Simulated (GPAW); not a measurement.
# Bilayer T-MgBr2: surface electronic structure, part 2 of 4

Wanted: the bands by layer, the work function or ionisation potential, and valence spectra of bilayer T-MgBr2.

GPAW 26.7.0; DFT, PBEsol, PAW datasets of GPAW, plane waves, scalar-relativistic.

So far, gap on the k-mesh (eV): step 2 (the crystal that the slab is cut from) 4.13.

## (3) Relaxing the atoms

System of this step: MgBr2. The cell holds 6 atoms: 4 Br and 2 Mg. Cell: a = 3.810 Å, b = 3.810 Å, c = 24.390 Å, α = 90.0°, β = 90.0°, γ = 120.0°. It derives from MgBr2. How the cell was made: sheets cut from a layered crystal; 2 sheets. Regions: L1, 1 atom (1 Br); L2, 1 atom (1 Mg); L3, 1 atom (1 Br); rest, 3 atoms (2 Br and 1 Mg). Vacuum lies along c.

Levels and vacuum steps follow bond lengths, so the atoms are relaxed first.

Contents of run.py:

```python
import json
import numpy as np
from ase import Atoms
from ase.parallel import paropen
from gpaw import GPAW, PW, FermiDirac, Mixer, MixerDif, setup_paths
from ase.constraints import FixAtoms
from ase.optimize import BFGS

setup_paths.insert(0, '.')
atoms = Atoms(['Br', 'Mg', 'Br', 'Br', 'Mg', 'Br'],
              cell=[[3.81, 0.0, 0.0], [-1.905, 3.299557, 0.0], [0.0, 0.0, 24.39]],
              scaled_positions=[[0.333333, 0.666667, 0.692497], [0.0, 0.0, 0.628331], [0.666667, 0.333333, 0.564166], [0.333333, 0.666667, 0.435834], [0.0, 0.0, 0.371669], [0.666667, 0.333333, 0.307503]],
              pbc=(True, True, True))
params = dict(mode=PW(420),
              xc='PBEsol',
              kpts={'size': (6, 6, 1), 'gamma': True},
              occupations=FermiDirac(0.02),
              nbands=-8,
              maxiter=200,
              txt='gs.txt',
              mixer=Mixer(0.05, 8, 80))
atoms.calc = calc = GPAW(**params)
opt = BFGS(atoms, trajectory='relax.traj', logfile='relax.log')
done = opt.run(fmax=0.03, steps=45)
atoms.get_potential_energy()
ef = calc.get_fermi_level()
nk, ns = len(calc.get_ibz_k_points()), calc.get_number_of_spins()
out = dict(free=atoms.get_potential_energy(force_consistent=True), ef=ef, nel=calc.get_number_of_electrons(), cell=atoms.cell[:], frac=atoms.get_scaled_positions(wrap=False),
           eig=[[calc.get_eigenvalues(k, s) for k in range(nk)] for s in range(ns)], forces=atoms.get_forces(apply_constraint=False), done=bool(done))
out['v'] = calc.get_electrostatic_potential().mean(axis=(0, 1))
with paropen('out.json', 'w') as f:
    json.dump(out, f, default=lambda a: a.tolist())
```

The run is started by

```bash
$ gpaw-setup -f PBEsol Br > setup.log
$ gpaw-setup -f PBEsol Mg > setup.log
$ OMP_NUM_THREADS=1 mpirun -n 4 gpaw python run.py > run.log
```

Numbers of over 12 decimals in the logs are rounded to 6 here.

The program printed:

```text
__  _  _
 | _ |_)|_||  |
 |__||  | ||/\| - 26.7.0

units:  Angstrom and eV
cores:  4
OpenMP: True

Versions:

Paths:

Git-hashes:

OMP_NUM_THREADS: 1

Environment variables:
  GPAW_CPUPY:          False
  GPAW_DEBUG:          False
  GPAW_MPI_BACKEND:    cgpaw
  GPAW_MPI_OPTIONS:    None
  GPAW_NO_C_EXTENSION: False
  GPAW_NO_GPU_MPI:     False
  GPAW_TRACE:          False
  GPAW_USE_GPUS:       False

Input parameters:
  mode=PW(ecut=420.0),
  kpts=MonkhorstPack(size=(6, 6, 1), gamma=True),
  maxiter=200,
  mixer=Pulay(name='pulay', nmaxold=8, beta=0.05, weight=80, sigma=0.015, g_ss=None),
  nbands=-8,
  occupations=Occupations(name='fermi-dirac', width=0.02, fixmagmom=False),
  xc=XC(name='PBEsol')

Diagonalizing LCAO Hamiltonian
Converting LCAO to pw mode

         Br

       Mg
             Br

         Br

       Mg

             Br

Atoms  # Å, Bohr magnetons
|   | symbol |         x |        y |         z |    initial magnetic moments |
|---|--------|-----------|----------|-----------|-----------------------------|
| 0 |     Br | -0.000002 | 2.199706 | 16.890002 | ( 0.0000,  0.0000,  0.0000) |
| 1 |     Mg |  0.000000 | 0.000000 | 15.324993 | ( 0.0000,  0.0000,  0.0000) |
| 2 |     Br |  1.905002 | 1.099851 | 13.760009 | ( 0.0000,  0.0000,  0.0000) |
| 3 |     Br | -0.000002 | 2.199706 | 10.629991 | ( 0.0000,  0.0000,  0.0000) |
| 4 |     Mg |  0.000000 | 0.000000 |  9.065007 | ( 0.0000,  0.0000,  0.0000) |
| 5 |     Br |  1.905002 | 1.099851 |  7.499998 | ( 0.0000,  0.0000,  0.0000) |

Unit cell  # Å
| periodic |         x |        y |         z |   lengths |     angles |
|----------|-----------|----------|-----------|-----------|------------|
|      yes |  3.810000 | 0.000000 |  0.000000 |  3.810000 |  90.000000 |
|      yes | -1.905000 | 3.299557 |  0.000000 |  3.810000 |  90.000000 |
|      yes |  0.000000 | 0.000000 | 24.390000 | 24.390000 | 119.999998 |

Number of symmetries: 2
Symmetry operations  # r_c * U_cc + t_c -> r_c
|   | kind |            matrix            |
|---|------|------------------------------|
| 0 |  E   |  1, 0, 0,  0, 1, 0,  0, 0, 1 |
| 1 |  i   | -1, 0, 0,  0,-1, 0,  0, 0,-1 |

BZ-sampling:
  Number of BZ points: 36
  Number of IBZ points: 20

  Monkhorst-Pack size: [6, 6, 1]
  Monkhorst-Pack shift: [0.083333, 0.083333, 0.0]

K-points  # in reciprocal-cell coordinates
|     |                                coordinates |     weight |
|-----|--------------------------------------------|------------|
|   0 | (  0.00000000,   0.00000000,   0.00000000) | 0.02777778 |
|   1 | (  0.00000000,   0.16666667,   0.00000000) | 0.05555556 |
|   2 | (  0.00000000,   0.33333333,   0.00000000) | 0.05555556 |
|   3 | (  0.00000000,   0.50000000,   0.00000000) | 0.02777778 |
|   4 | (  0.16666667,  -0.33333333,   0.00000000) | 0.05555556 |
|   5 | (  0.16666667,  -0.16666667,   0.00000000) | 0.05555556 |
|   6 | (  0.16666667,   0.00000000,   0.00000000) | 0.05555556 |
|   7 | (  0.16666667,   0.16666667,   0.00000000) | 0.05555556 |
|   8 | (  0.16666667,   0.33333333,   0.00000000) | 0.05555556 |
|   9 | (  0.16666667,   0.50000000,   0.00000000) | 0.05555556 |
| ... |                                            |            |
|  19 | (  0.50000000,   0.50000000,   0.00000000) | 0.02777778 |

Plane wave coefficients: 6041
Cutoff: 420.0 eV

Spin-components: 1 (collinear spins)
Bands:           32
Projectors:      30
Spin-degeneracy: 2
Datatype:        complex128

  Storage: CPU
  Wave functions: 61_163_520 bytes (15_290_880 per core)
  Projectors: 47_784_000 bytes (11_946_000 per core)

Parallelization:
  kpt:    4
  domain: 1
  band:   1

Density:
  Valence electrons: 48.0
  Components: 1
  Grid points: [ 20  20 120]
  Charge: 0.0  # |e|

Potential:
  Grid points: [ 20  20 120]

species:
  Br:
    name:    Bromine
    Z:       35.0
    valence: 7
    core:    28
    charge:  0.0  # [|e|]
    compensation charges:
      type: gauss
      rc: 0.35  # [Å]
      lmax: 2
    cutoffs:
      filter: 1.98  # [Å]
      core: 2.38  # [Å]
    projectors
    | kind |    occ | energy [eV] | rcut [Å] |
    |------|--------|-------------|----------|
    |   4s |  2.000 |     -20.120 |    1.111 |
    |   4p |  5.000 |      -7.856 |    1.111 |
    |    s |        |       7.091 |    1.111 |
    |    p |        |      19.355 |    1.111 |
    |    d |        |       0.000 |    1.111 |

    Using partial waves for Br as LCAO basis

  Mg:
    name:    Magnesium
    Z:       12.0
    valence: 10
    core:    2
    charge:  0.0  # [|e|]
    compensation charges:
      type: gauss
      rc: 0.33  # [Å]
      lmax: 2
    cutoffs:
      filter: 1.86  # [Å]
      core: 0.54  # [Å]
    projectors
    | kind |    occ | energy [eV] | rcut [Å] |
    |------|--------|-------------|----------|
    |   2s |  2.000 |     -79.588 |    1.090 |
    |   3s |  2.000 |      -4.679 |    1.090 |
    |   2p |  6.000 |     -46.550 |    1.085 |
    |   3p |  0.000 |      -1.306 |    1.085 |
    |    d |        |       0.000 |    1.037 |

    Using partial waves for Mg as LCAO basis

Reference energy: -294296.796918  # eV

eigensolver:
  PPCG
  Converge bands: occupied
  niter=2

density mixing:
  Pulay-Mixer
  Linear mixing parameters: 0.05
  Old densities: 8
  Fourier metric: weight=80, sigma=0.015

occupation numbers:
  Fermi-Dirac:
    width: 0.0200  # eV

poisson solver:
  ecut: 3360.0  # eV

xc functional:
  name: PBEsol with 2 nearest neighbor stencil

Initialization done in: 4.041 s

convergence criteria:
- Maximum [total energy] change in last 3 cyles: 0.0005 eV / valence electron
- Maximum integral of absolute [dens]ity change: 0.0001 electrons / valence electron
- Maximum integral of absolute [eigenst]ate change: 4e-08 eV^2 / valence electron
maximum number of iterations: 200

SCF iterations
|iter     |     time |      energy | eigst |  dens |
|---------|----------|-------------|-------|-------|
|iter:   1|       0s |  -20.208783 | -0.38 |       |
|iter:   2|       1s |  -20.149877 | -1.99 | -1.34 |
|iter:   3|       2s |  -19.891754 | -1.71 | -1.37 |
|iter:   4|       3s |  -19.887936 | -2.67 | -1.68 |
|iter:   5|       5s |  -19.888802c| -2.62 | -1.77 |
|iter:   6|       6s |  -19.888839c| -2.89 | -2.21 |
|iter:   7|       7s |  -19.885384c| -3.59 | -2.38 |
|iter:   8|       8s |  -19.885360c| -4.43 | -3.17 |
|iter:   9|       9s |  -19.885368c| -4.87 | -3.35 |
|iter:  10|      10s |  -19.885367c| -5.26 | -3.56 |
|iter:  11|      11s |  -19.885368c| -5.61 | -3.92 |
|iter:  12|      12s |  -19.885368c| -6.03 | -4.06c|
|iter:  13|      14s |  -19.885368c| -6.38 | -4.63c|
[...]
|        ... |               |           |
[...]
Gap: 4.440 eV
Transition (v -> c):
  (s=0, k=0, n=23, [0.00, 0.00, 0.00]) -> (s=0, k=0, n=24, [0.00, 0.00, 0.00])
No difference between direct/indirect transitions

Forces  # eV/Ang
|        x |        y |        z |
|----------|----------|----------|
|  0.00000 | -0.00000 | -0.30691 |  # Br   0
| -0.00000 |  0.00000 |  0.01372 |  # Mg   1
| -0.00000 |  0.00000 |  0.36307 |  # Br   2
|  0.00000 | -0.00000 | -0.36307 |  # Br   3
|  0.00000 | -0.00000 | -0.01372 |  # Mg   4
| -0.00000 |  0.00000 |  0.30691 |  # Br   5

Force computation time: 0.204  # s

         Br

       Mg
             Br

         Br

       Mg

             Br

Atoms  # Å, Bohr magnetons
|   | symbol |         x |         y |         z |    initial magnetic moments |
|---|--------|-----------|-----------|-----------|-----------------------------|
| 0 |     Br | -0.000001 |  2.199705 | 16.828984 | ( 0.0000,  0.0000,  0.0000) |
| 1 |     Mg | -0.000000 |  0.000000 | 15.327670 | ( 0.0000,  0.0000,  0.0000) |
| 2 |     Br |  1.905002 |  1.099852 | 13.832327 | ( 0.0000,  0.0000,  0.0000) |
| 3 |     Br | -0.000002 |  2.199705 | 10.557673 | ( 0.0000,  0.0000,  0.0000) |
| 4 |     Mg |  0.000000 | -0.000000 |  9.062330 | ( 0.0000,  0.0000,  0.0000) |
| 5 |     Br |  1.905001 |  1.099852 |  7.561016 | ( 0.0000,  0.0000,  0.0000) |

Unit cell  # Å
| periodic |         x |        y |         z |   lengths |     angles |
|----------|-----------|----------|-----------|-----------|------------|
|      yes |  3.810000 | 0.000000 |  0.000000 |  3.810000 |  90.000000 |
|      yes | -1.905000 | 3.299557 |  0.000000 |  3.810000 |  90.000000 |
|      yes |  0.000000 | 0.000000 | 24.390000 | 24.390000 | 119.999998 |

Initialization done in: 0.321 s

convergence criteria:
- Maximum [total energy] change in last 3 cyles: 0.0005 eV / valence electron
- Maximum integral of absolute [dens]ity change: 0.0001 electrons / valence electron
- Maximum integral of absolute [eigenst]ate change: 4e-08 eV^2 / valence electron
maximum number of iterations: 200

SCF iterations
|iter     |     time |      energy | eigst |  dens |
|---------|----------|-------------|-------|-------|
|iter:   1|      28s |  -20.281339 | -1.70 |       |
|iter:   2|      29s |  -20.182327 | -2.85 | -1.80 |
|iter:   3|      30s |  -19.970422 | -1.52 | -1.89 |
|iter:   4|      31s |  -19.957115 | -3.23 | -2.29 |
|iter:   5|      32s |  -19.935908 | -3.10 | -2.53 |
|iter:   6|      33s |  -19.931127 | -3.33 | -2.57 |
|iter:   7|      34s |  -19.931090c| -3.65 | -2.84 |
|iter:   8|      35s |  -19.930579c| -4.25 | -2.85 |
|iter:   9|      37s |  -19.930439c| -5.23 | -3.18 |
|iter:  10|      38s |  -19.930431c| -6.01 | -3.53 |
|iter:  11|      39s |  -19.930424c| -6.03 | -3.77 |
|iter:  12|      40s |  -19.930423c| -6.96 | -4.20c|
|iter:  13|      41s |  -19.930423c| -7.70c| -4.66c|

Converged in 13 steps
SCF loop duration: 14.075 s (1.083 s/step)
Energy contributions relative to reference atoms: (reference = -294296.796918)

Energy contributions:
  Kinetic:          26.515465
  Coulomb:         -24.201162
  Zero:             -0.234102
  External:          0.000000
  Xc:              -22.010624
  Entropy:          -0.000000
  Spinorbit:         0.000000
  ----------------------------
  Free energy:     -19.930423
  Extrapolated:    -19.930423

dipole moment: (-0.000016, -0.000027, -0.000200)  # |e|*Ang

Fermi level: -0.707
Eigenvalues  # (at kpt = [0.000, 0.000, 0.000])
| band index |      eig [eV] | occ [0-2] |
|------------|---------------|-----------|
[...]
|        ... |               |           |
[...]
Gap: 4.654 eV
Transition (v -> c):
  (s=0, k=0, n=23, [0.00, 0.00, 0.00]) -> (s=0, k=0, n=24, [0.00, 0.00, 0.00])
No difference between direct/indirect transitions

Forces  # eV/Ang
|        x |        y |        z |
|----------|----------|----------|
|  0.00000 | -0.00000 |  0.04008 |  # Br   0
|  0.00000 | -0.00000 |  0.03267 |  # Mg   1
| -0.00001 |  0.00001 | -0.03050 |  # Br   2
|  0.00001 | -0.00001 |  0.03050 |  # Br   3
| -0.00000 |  0.00000 | -0.03267 |  # Mg   4
| -0.00000 |  0.00000 | -0.04008 |  # Br   5

Force computation time: 0.169  # s

         Br

       Mg
             Br

         Br

       Mg

             Br

Atoms  # Å, Bohr magnetons
|   | symbol |         x |         y |         z |    initial magnetic moments |
|---|--------|-----------|-----------|-----------|-----------------------------|
| 0 |     Br | -0.000001 |  2.199705 | 16.834264 | ( 0.0000,  0.0000,  0.0000) |
| 1 |     Mg | -0.000000 |  0.000000 | 15.327880 | ( 0.0000,  0.0000,  0.0000) |
| 2 |     Br |  1.905002 |  1.099852 | 13.826300 | ( 0.0000,  0.0000,  0.0000) |
| 3 |     Br | -0.000002 |  2.199705 | 10.563700 | ( 0.0000,  0.0000,  0.0000) |
| 4 |     Mg |  0.000000 | -0.000000 |  9.062120 | ( 0.0000,  0.0000,  0.0000) |
| 5 |     Br |  1.905001 |  1.099852 |  7.555736 | ( 0.0000,  0.0000,  0.0000) |

Unit cell  # Å
| periodic |         x |        y |         z |   lengths |     angles |
|----------|-----------|----------|-----------|-----------|------------|
|      yes |  3.810000 | 0.000000 |  0.000000 |  3.810000 |  90.000000 |
|      yes | -1.905000 | 3.299557 |  0.000000 |  3.810000 |  90.000000 |
|      yes |  0.000000 | 0.000000 | 24.390000 | 24.390000 | 119.999998 |

Initialization done in: 0.325 s

convergence criteria:
- Maximum [total energy] change in last 3 cyles: 0.0005 eV / valence electron
- Maximum integral of absolute [dens]ity change: 0.0001 electrons / valence electron
- Maximum integral of absolute [eigenst]ate change: 4e-08 eV^2 / valence electron
maximum number of iterations: 200

SCF iterations
|iter     |     time |      energy | eigst |  dens |
|---------|----------|-------------|-------|-------|
|iter:   1|      42s |  -19.933505c| -3.75 |       |
|iter:   2|      44s |  -19.932758c| -5.14 | -2.86 |
|iter:   3|      45s |  -19.931147c| -3.83 | -2.94 |
|iter:   4|      46s |  -19.930984c| -4.69 | -3.34 |
|iter:   5|      47s |  -19.930868c| -5.37 | -3.67 |
|iter:   6|      48s |  -19.930825c| -5.49 | -3.62 |
|iter:   7|      49s |  -19.930826c| -6.36 | -3.94 |
|iter:   8|      50s |  -19.930822c| -6.52 | -3.94 |
|iter:   9|      51s |  -19.930821c| -7.82c| -4.52c|

Converged in 9 steps
SCF loop duration: 9.441 s (1.049 s/step)
Energy contributions relative to reference atoms: (reference = -294296.796918)

Energy contributions:
  Kinetic:          25.935881
  Coulomb:         -23.726492
  Zero:             -0.232977
  External:          0.000000
  Xc:              -21.907234
  Entropy:          -0.000000
  Spinorbit:         0.000000
  ----------------------------
  Free energy:     -19.930821
  Extrapolated:    -19.930821

dipole moment: (0.000042, 0.000073, 0.000539)  # |e|*Ang

Fermi level: -0.707
Eigenvalues  # (at kpt = [0.000, 0.000, 0.000])
| band index |      eig [eV] | occ [0-2] |
|------------|---------------|-----------|
[...]
|        ... |               |           |
[...]
|         24 |         1.630 |     0.000 |
|         25 |         2.210 |     0.000 |
|         26 |         2.953 |     0.000 |
|         27 |         2.976 |     0.000 |
|         28 |         4.039 |     0.000 |
|         29 |         4.265 |     0.000 |
|         30 |         5.073 |     0.000 |
|         31 |         6.247 |     0.000 |

Gap: 4.635 eV
Transition (v -> c):
  (s=0, k=0, n=23, [0.00, 0.00, 0.00]) -> (s=0, k=0, n=24, [0.00, 0.00, 0.00])
No difference between direct/indirect transitions

Forces  # eV/Ang
|        x |        y |        z |
|----------|----------|----------|
|  0.00000 | -0.00000 |  0.01400 |  # Br   0
|  0.00000 | -0.00000 |  0.02749 |  # Mg   1
| -0.00001 |  0.00001 |  0.01068 |  # Br   2
|  0.00001 | -0.00001 | -0.01068 |  # Br   3
| -0.00000 |  0.00000 | -0.02749 |  # Mg   4
| -0.00000 |  0.00000 | -0.01400 |  # Br   5

Force computation time: 0.196  # s
```

Wall time 59 s (4 MPI ranks of AMD EPYC 7R43, shared host).

Step by step:

```csv
step,energy less that of the first step (eV),largest force (eV/Å)
1,0.0000,0.3976
2,-0.0073,0.3631
3,-0.0451,0.0401
4,-0.0455,0.0275
```

The atoms that moved most (Å):

| atom | dx | dy | dz | length |
| --- | --- | --- | --- | --- |
| Br4 | 0.000 | 0.000 | -0.066 | 0.066 |
| Br3 | 0.000 | 0.000 | 0.066 | 0.066 |
| Br1 | 0.000 | 0.000 | -0.056 | 0.056 |
| Br6 | 0.000 | 0.000 | 0.056 | 0.056 |

Final coordinates:

```cif
data_structure
_symmetry_space_group_name_H-M 'P 1'
_symmetry_Int_Tables_number 1
_cell_length_a 3.8100
_cell_length_b 3.8100
_cell_length_c 24.3900
_cell_angle_alpha 90.000
_cell_angle_beta 90.000
_cell_angle_gamma 120.000
_cell_volume 306.61
loop_
_atom_site_label
_atom_site_type_symbol
_atom_site_fract_x
_atom_site_fract_y
_atom_site_fract_z
_atom_site_occupancy
Br1 Br 0.33333 0.66667 0.69021 1
Mg2 Mg 0.00000 0.00000 0.62845 1
Br3 Br 0.66667 0.33333 0.56688 1
Br4 Br 0.33333 0.66667 0.43312 1
Mg5 Mg 0.00000 0.00000 0.37155 1
Br6 Br 0.66667 0.33333 0.30979 1
```

This step gave:

```yaml
free_energy: -19.93 eV
fermi_energy: -0.7074 eV
gap_on_the_k_mesh: 4.635 eV
ionisation_potential_upper_face: 7.336 eV
upper_vacuum_level_less_the_lowest_empty_level_kohn_sham_affinity: 2.701 eV
ionisation_potential_lower_face: 7.336 eV
```

The relaxation ends 7.6 meV an atom lower, with a reported largest force of 0.027 eV/Å.

(Part 2 of 4 ends here.)

[Logs are printed without paths, hosts, clocks, repeated set-up lines and the standing remarks that a program may print on its own settings, such as how far it seeks lower states.]

[Hosts, paths, dates, database ids (printed as entryN), source tags and the programs' standing remarks are cut or masked in the printed files.]

[Maps of the electrostatic potential energy from the unnamed code leave out the sawtooth potential of an applied field or a dipole correction, so their vacuum need not be flat; work functions include it.]
